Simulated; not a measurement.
# Rh (Fm-3m): ballistic conductance

Aim: how many channels does Rh (Fm-3m) offer at the Fermi level, and how does that depend on direction?

Calculated with an electronic-structure code; plane-wave DFT, PBE, PAW files; ballistic transport by layer matching (Landauer), zero bias.

This is a report of a sequence of runs, with most program output left out.

### 1. Starting point

Symmetry: Fm-3m, No. 225, cubic system. Conventional cell: a = 3.803 Å, b = 3.803 Å, c = 3.803 Å, α = 90.00°, β = 90.00°, γ = 90.00°. Rh has 12 Rh at 2.69 Å nearest.

### 2. Ground state

A single point of the primitive cell comes first: the pressure and the density of states show where the cell and the Fermi level stand, and the states by energy give velocity sums over the whole Fermi surface.

File input.yaml:

```yaml
crystal:
  lattice:
    - [0.0, 1.90155, 1.90155]
    - [1.90155, 0.0, 1.90155]
    - [1.90155, 1.90155, 0.0]
  atoms:
    - { symbol: Rh, position: [0.0, 0.0, 0.0] }
hamiltonian:
  xc: pbe
scf:
  occupations: { method: fermi_dirac, width: 0.05 }
kpoints:
  mp_grid: { grid: [18, 18, 18] }
output:
  states_by_energy: { minimum_broadening: 0.025 }
  dos: { projected: false, e_range: [-8, 6], de: 0.05 }
  forces: true
  stress: true
```

Launch:

```console
$ dft run input.yaml --threads 4 --pin off --max-ram 15360MiB --backend cpu --events-out ev --progress --plain --runs-dir out
```

The job ended after 49 s (4 threads of Arm Neoverse V1, shared host; peak memory 1 GiB; 3 min of CPU time).

This step gave:

```
free energy             : -6402.8892 eV
energy at zero smearing : -6402.8837 eV
Fermi energy            : 22.39 eV
pressure                : 5.777 GPa
```

The density of states has structure finer than the step of the table below, so its rows give means over 0.5 eV, whole bins alone (the curve runs from -8 to 6 eV). Peaks (eV: height): -5.30: 2.36, -4.15: 1.49, -2.70: 2.81, -2.10: 1.68, -1.20: 1.76, 0.45: 2.34.

Cut short of the highest computed levels, where the bands run out. The density of states by energy, zero at the Fermi level; means over each step:

```tsv
energy (eV)	density of states (states/eV a cell)
-7.5	0.0446
-7.0	0.0765
-6.5	0.124
-6.0	0.717
-5.5	1.79
-5.0	1.70
-4.5	1.18
-4.0	1.31
-3.5	1.35
-3.0	1.91
-2.5	1.78
-2.0	1.34
-1.5	1.45
-1.0	1.42
-0.5	1.20
0.0	1.33
0.5	1.87
1.0	0.513
1.5	0.232
2.0	0.234
2.5	0.239
3.0	0.243
3.5	0.247
4.0	0.245
4.5	0.236
5.0	0.226
5.5	0.213
```

The pressure of 5.8 GPa shows that this functional would expand the cell, by an amount that the stiffness sets; the lattice is kept as given.

### 3. Current along the normal of (100)

The cell is set up so that its first two vectors span the (100) plane. A perfect crystal passes every channel, so the count of right-moving states at the Fermi level is the result. The mesh across the current, 30×30, is finer than the density's, because channels open and close sharply across the zone. Energies from -0.27 to 0.27 eV in steps of 0.036 eV cover the slope of the Fermi function at 300 K, so the program can form a conductance.

System of this step: Rh. It takes space group Fm-3m (No. 225, cubic). The conventional cell has a = 3.803 Å, b = 3.803 Å, c = 3.803 Å, α = 90.00°, β = 90.00°, γ = 90.00°. Nearest to Rh lie 12 Rh at 2.69 Å. built on the (1 0 0) plane.

File input.yaml:

```yaml
crystal:
  lattice:
    - [2.6891977995, 0.0, 0.0]
    - [0.0, 2.6891977995, 0.0]
    - [0.0, 0.0, 3.8031]
  atoms:
    - { symbol: Rh, position: [0.0, 0.0, 0.0] }
    - { symbol: Rh, position: [0.5, 0.5, 0.5] }
hamiltonian:
  xc: pbe
scf:
  occupations: { method: fermi_dirac, width: 0.05 }
kpoints:
  mp_grid: { grid: [15, 15, 10] }
output:
  transmission:
    leads: [[0, 0]]
    kmesh: [30, 30]
    e_range: [-0.27, 0.27]
    de: 0.036
```

The job ended after 62 s (4 threads; peak memory 0.36 GiB).

This step gave:

| Item | Value |
| --- | --- |
| free energy | -12805.7786 eV |
| energy at zero smearing | -12805.7676 eV |
| cell area | 7.232 Å² |
| ballistic conductance of the lead | 2.34e15 S/m² |
| estimated errors of the lead's conductance | 0, 3.8, 0.2 % (band edges, k-mesh, distance from neutral) |
| lead conductance per cell | 2.182 G₀ |

Per spin. Table of open channels, zone mean, lead by energy, zero at the Fermi level:

```tsv
energy (eV)	open channels, zone mean, lead
-0.270	2.10
-0.234	2.14
-0.198	2.17
-0.162	2.20
-0.126	2.19
-0.090	2.14
-0.054	2.11
-0.018	2.15
0.018	2.23
0.054	2.23
0.090	2.32
0.126	2.31
0.162	2.35
0.198	2.37
0.234	2.39
0.270	2.38
```

Open channels over k1 and k2. At -0.0180 eV from the Fermi level (the log's summary may quote the solved energy on the other side of it).

Ten even steps from '_' (0.00) to '@' (4.00), each cell a mean:
```
@@@@@@##++==::__::::==++++++%%@@%%++++++==::::__::==++##@@@@
@@%%####++::..++++::::--++++++##++++++--::::++++..::++####%%
++++++++====++####********%%++++++%%********####++====++++++
====::..++::------------****%%%%%%****------------::++..::==
..__::==##::==============++++++++++==============::##==::__
__::::**##::==================++==================::##**::::
==--::::##::======================================::##::::--
======::##::==============**********==============::##::====
========####==========++##############++==========####======
####====##%%==========####%%@@@@@@%%####==========%%##====##
@@@@%%====@@==========####@@@@@@@@@@####==========@@====%%@@
%%%%====**@@==========####@@@@@@@@@@####==========@@**====%%
========%%##==========**####%%%%%%####**==========##%%======
======::##--============++##########++============--##::====
====::::##::======================================::##::::==
..::::++##::======================================::##++::::
____::**##::======================================::##**::__
==--::__**::------------++++******++++------------::**__::--
============++++++++++++##@@******@@##++++++++++++==========
@@######==::__****::::--++++==++==++++--::::****__::==######
@@@@%%##==--::..::::--======##@@##======--::::..::--==##%%@@
@@@@@@@@======____==========@@@@@@==========____======@@@@@@
```
Columns: k1 (b1) from -0.5 to 0.467; rows upwards: k2 (b2) from -0.5 to 0.467.

K parallel (0, 0); listed up to 1.5 Å⁻¹. Table of Im kz of the slowest decaying states by energy, zero at the Fermi level:

```tsv
energy (eV)	decay 1 (Å⁻¹)	decay 2 (Å⁻¹)
-0.270	0.427	0.737
-0.234	0.437	0.740
-0.198	0.446	0.743
-0.162	0.455	0.746
-0.126	0.463	0.749
-0.090	0.472	0.751
-0.054	0.480	0.754
-0.018	0.488	0.757
0.018	0.496	0.759
0.054	0.504	0.762
0.090	0.511	0.764
0.126	0.519	0.767
0.162	0.526	0.769
0.198	0.533	0.771
0.234	0.540	0.774
0.270	0.547	0.776
```

The program's largest error estimate for it is 3.8 %, from the k-mesh.

By hand: G/A = G0 N/A = 7.748×10⁻⁵ S × 2.182 / 7.232×10⁻²⁰ m² = 2.34×10¹⁵ S/m², with N the thermal mean of the channels per spin.

### 4. Current along the normal of (110)

The cell is set up so that its first two vectors span the (110) plane. A perfect crystal passes every channel, so the count of right-moving states at the Fermi level is the result.

System of this step: Rh. The structure is cubic, space group Fm-3m (No. 225). The conventional cell has a = 3.803 Å, b = 3.803 Å, c = 3.803 Å, α = 90.00°, β = 90.00°, γ = 90.00°. Nearest to Rh lie 12 Rh at 2.69 Å. built on the (1 1 0) plane.

File input.yaml:

```yaml
crystal:
  lattice:
    - [2.6891977995, 0.0, 0.0]
    - [0.0, 3.8031, 0.0]
    - [0.0, 0.0, 5.3783955991]
  atoms:
    - { symbol: Rh, position: [0.0, 0.0, 0.0] }
    - { symbol: Rh, position: [0.5, 0.5, 0.25] }
    - { symbol: Rh, position: [0.0, 0.0, 0.5] }
    - { symbol: Rh, position: [0.5, 0.5, 0.75] }
hamiltonian:
  xc: pbe
scf:
  occupations: { method: fermi_dirac, width: 0.05 }
kpoints:
  mp_grid: { grid: [15, 10, 8] }
output:
  transmission:
    leads: [[0, 0]]
    kmesh: [30, 22]
    e_range: [-0.27, 0.27]
    de: 0.036
```

Elapsed: 9.7 min, on 4 threads; peak memory 0.6 GiB; 12 min of CPU time.

This step gave:

| Property | Result |
| --- | --- |
| free energy | -25611.5563 eV |
| energy at zero smearing | -25611.5338 eV |
| Fermi energy | 22.38 eV |
| cell area | 10.23 Å² |
| ballistic conductance of the lead | 2.30e15 S/m² |
| estimated errors of the lead's conductance | 0, 3.3, 0.1 % (band edges, k-mesh, distance from neutral) |
| lead conductance per cell | 3.034 G₀ |

Per spin. The open channels, zone mean, lead by energy, zero at the Fermi level:

```tsv
energy (eV)	open channels, zone mean, lead
-0.270	2.88
-0.234	2.92
-0.198	2.98
-0.162	3.00
-0.126	3.01
-0.090	2.98
-0.054	2.96
-0.018	3.05
0.018	3.05
0.054	3.08
0.090	3.14
0.126	3.18
0.162	3.15
0.198	3.20
0.234	3.22
0.270	3.33
```

Open channels over k1 and k2. At -0.0180 eV from the Fermi level (the log's summary may quote the solved energy on the other side of it).

Ten even steps from '_' (0.00) to '@' (6.00):
```
--....__********++******++****@@****++******++********__....
________****++************++++**++++************++****______
________********************++++++********************______
______..++******************--++--******************++..____
__......++------******************************------++......
----....++--------------**************--------------++....--
******++....------------**++******++**------------....++****
********++..------------++**********++------------..++******
@@@@@@**@@..----------**++**********++**----------..@@**@@@@
@@@@@@@@**++----------++++**********++++----------++**@@@@@@
@@@@@@@@@@****--------++++**********++++--------****@@@@@@@@
@@@@@@@@**++----------++++**********++++----------++**@@@@@@
@@@@@@**@@..----------**++**********++**----------..@@**@@@@
********++..------------++**********++------------..++******
******++....------------**++******++**------------....++****
----....++--------------**************--------------++....--
__......++------******************************------++......
______..++******************--++--******************++..____
________********************++++++********************______
________****++************++++**++++************++****______
--....__********++******++****@@****++******++********__....
----__**************--******@@@@@@******--**************__--
```
Columns: k1 (b1) from -0.5 to 0.467; rows upwards: k2 (b2) from -0.5 to 0.455.

K parallel (0, 0); listed up to 1.5 Å⁻¹. Table of Im kz of the slowest decaying states by energy, zero at the Fermi level:

```tsv
energy (eV)	decay 1 (Å⁻¹)	decay 2 (Å⁻¹)	decay 3 (Å⁻¹)	decay 4 (Å⁻¹)
-0.270	0.490	0.581	0.740	1.10
-0.234	0.500	0.583	0.742	1.10
-0.198	0.509	0.584	0.744	1.11
-0.162	0.518	0.586	0.747	1.11
-0.126	0.527	0.587	0.749	1.11
-0.090	0.535	0.589	0.751	1.12
-0.054	0.543	0.590	0.753	1.12
-0.018	0.551	0.591	0.755	1.13
0.018	0.558	0.593	0.757	1.13
0.054	0.566	0.594	0.759	1.13
0.090	0.573	0.595	0.761	1.14
0.126	0.579	0.597	0.763	1.14
0.162	0.586	0.598	0.765	1.14
0.198	0.593	0.599	0.767	1.14
0.234	0.599	0.601	0.769	1.15
0.270	0.602	0.605	0.771	1.15
```

The ballistic conductance of the lead is 2.3e15 S/m², 1.7 % under the 2.3e15 S/m² of the last finished run, within the error estimates, leads' steps apart, of 3.8 and 3.3 %.

### 5. Current along the normal of (111)

The cell is set up so that its first two vectors span the (111) plane. A perfect crystal passes every channel, so the count of right-moving states at the Fermi level is the result.

System of this step: Rh. Symmetry: Fm-3m, No. 225, cubic system. The conventional cell has a = 3.803 Å, b = 3.803 Å, c = 3.803 Å, α = 90.00°, β = 90.00°, γ = 90.00°. Nearest to Rh lie 12 Rh at 2.69 Å. built on the (1 1 1) plane.

File input.yaml:

```yaml
crystal:
  lattice:
    - [2.6891977995, 0.0, 0.0]
    - [-1.3445988998, 2.3289136102, 0.0]
    - [0.0, 0.0, 6.5871624263]
  atoms:
    - { symbol: Rh, position: [0.0, 0.0, 0.0] }
    - { symbol: Rh, position: [0.3333333333, 0.6666666667, 0.3333333333] }
    - { symbol: Rh, position: [0.6666666667, 0.3333333333, 0.6666666667] }
hamiltonian:
  xc: pbe
scf:
  occupations: { method: fermi_dirac, width: 0.05 }
kpoints:
  mp_grid: { grid: [17, 17, 6] }
output:
  transmission:
    leads: [[0, 0]]
    kmesh: [36, 36]
    e_range: [-0.27, 0.27]
    de: 0.036
```

Run time: 56 s. Hardware: 4 threads; peak memory 0.43 GiB.

This step gave:

| Property | Result |
| --- | --- |
| free energy | -19208.6717 eV |
| energy at zero smearing | -19208.6570 eV |
| Fermi energy | 22.39 eV |
| cell area | 6.263 Å² |
| ballistic conductance of the lead | 2.18e15 S/m² |
| estimated errors of the lead's conductance | 0, 2.5, 0.1 % (band edges, k-mesh, distance from neutral) |
| lead conductance per cell | 1.765 G₀ |

Per spin. Table of open channels, zone mean, lead by energy, zero at the Fermi level:

```tsv
energy (eV)	open channels, zone mean, lead
-0.270	1.72
-0.234	1.69
-0.198	1.71
-0.162	1.73
-0.126	1.74
-0.090	1.81
-0.054	1.75
-0.018	1.77
0.018	1.77
0.054	1.77
0.090	1.85
0.126	1.88
0.162	1.89
0.198	1.90
0.234	1.90
0.270	1.92
```

Open channels over k1 and k2. At -0.0180 eV from the Fermi level (the log's summary may quote the solved energy on the other side of it).

Ten even steps from '0' (0.39) to '9' (3.00), each cell a mean:
```
899636322222226368996624222222224246
667669652222226696776522022222222023
446889778866688977888464224244444224
224696666664446666668762222224862222
222378666666666666666962222222352222
222249666666666666666688222222224222
222229266666666666666664742222222122
222249266666666666666666457522224124
646679666666666666666666666877664444
766896666666666667766666666666895677
998678666666666669986666666666696699
888669766666666666886666666666669768
655537788666666666666666666666699763
442264444784666666666666666666496444
222022222227546666666666666666292222
222242222222476666666666666666592222
222224222222248866666666666666696222
222226632222226876666665556666669532
222225754222226598866887778886689864
642042222242044466689864222448896664
753132222222132669976562222222565699
986462222222234669996462222222234679
```
Columns: k1 (b1) from -0.5 to 0.472; rows upwards: k2 (b2) from -0.5 to 0.472.

K parallel (0, 0); listed up to 1.5 Å⁻¹. Im kz of the slowest decaying states against energy, zero at the Fermi level:

```tsv
energy (eV)	decay 1 (Å⁻¹)	decay 2 (Å⁻¹)
-0.270	0.588	0.748
-0.234	0.598	0.751
-0.198	0.608	0.753
-0.162	0.617	0.755
-0.126	0.626	0.758
-0.090	0.635	0.760
-0.054	0.643	0.762
-0.018	0.651	0.764
0.018	0.659	0.766
0.054	0.667	0.768
0.090	0.674	0.771
0.126	0.681	0.773
0.162	0.688	0.774
0.198	0.695	0.776
0.234	0.701	0.778
0.270	0.708	0.780
```

The ballistic conductance of the lead is 2.2e15 S/m², 5.0 % under the 2.3e15 S/m² of the last finished run, no more than the error estimates, leads' steps apart, of 3.3 and 2.5 % together.

### 6. Figures of merit

This step: plane-wave DFT, PBE, PAW files; ballistic transport by layer matching (Landauer), zero bias; Drude sums at 300 K from the states by energy.

Numbers from this step:

| Item | Value |
| --- | --- |
| neutral level | -0.006158 eV from the run's Fermi level |
| DOS at the Fermi level | 1.285 states/eV a cell |
| DOS at the Fermi level per atom | 1.285 states/eV an atom |
| plasma energies | 10.06, 10.06, 10.06 eV |
| r.m.s. Fermi speed | 643685 m/s |
| resistivity × relaxation time, principal values | 4.84e-22, 4.84e-22, 4.84e-22 Ω m s |
| resistivity × relaxation time | 4.84e-22 Ω m s |

Conductivity over relaxation time, 300 K, Cartesian axes of the cell (S/(m s)):

```
2067889999999999934464                      0                      0
                     0 2067889999999999934464                      0
                     0                      0 2067889999999999934464
```

Density of states, thermal kernel of 300 K against energy, zero at the neutral level; read off at these points:

```tsv
energy (eV)	density of states, thermal kernel of 300 K (states/eV a cell)
-1.50	1.49
-1.40	1.51
-1.30	1.56
-1.20	1.70
-1.10	1.43
-1.00	1.38
-0.90	1.35
-0.80	1.28
-0.65	1.22
-0.55	1.19
-0.45	1.18
-0.35	1.18
-0.25	1.19
-0.15	1.21
-0.05	1.26
0.00	1.29
0.05	1.32
0.15	1.42
0.25	1.60
0.35	1.96
0.45	2.22
0.55	2.13
0.65	1.61
0.80	1.02
0.90	0.820
1.00	0.447
1.10	0.233
1.20	0.226
1.30	0.227
1.40	0.228
1.50	0.228
```

(Part 1 of 2 ends here.)

[Logs are printed without paths, hosts, clocks, repeated set-up lines and the standing remarks that a program may print on its own settings, such as how far it seeks lower states.]

[Hosts, paths, dates, database ids (printed as entryN), source tags and the programs' standing remarks are cut or masked in the printed files.]
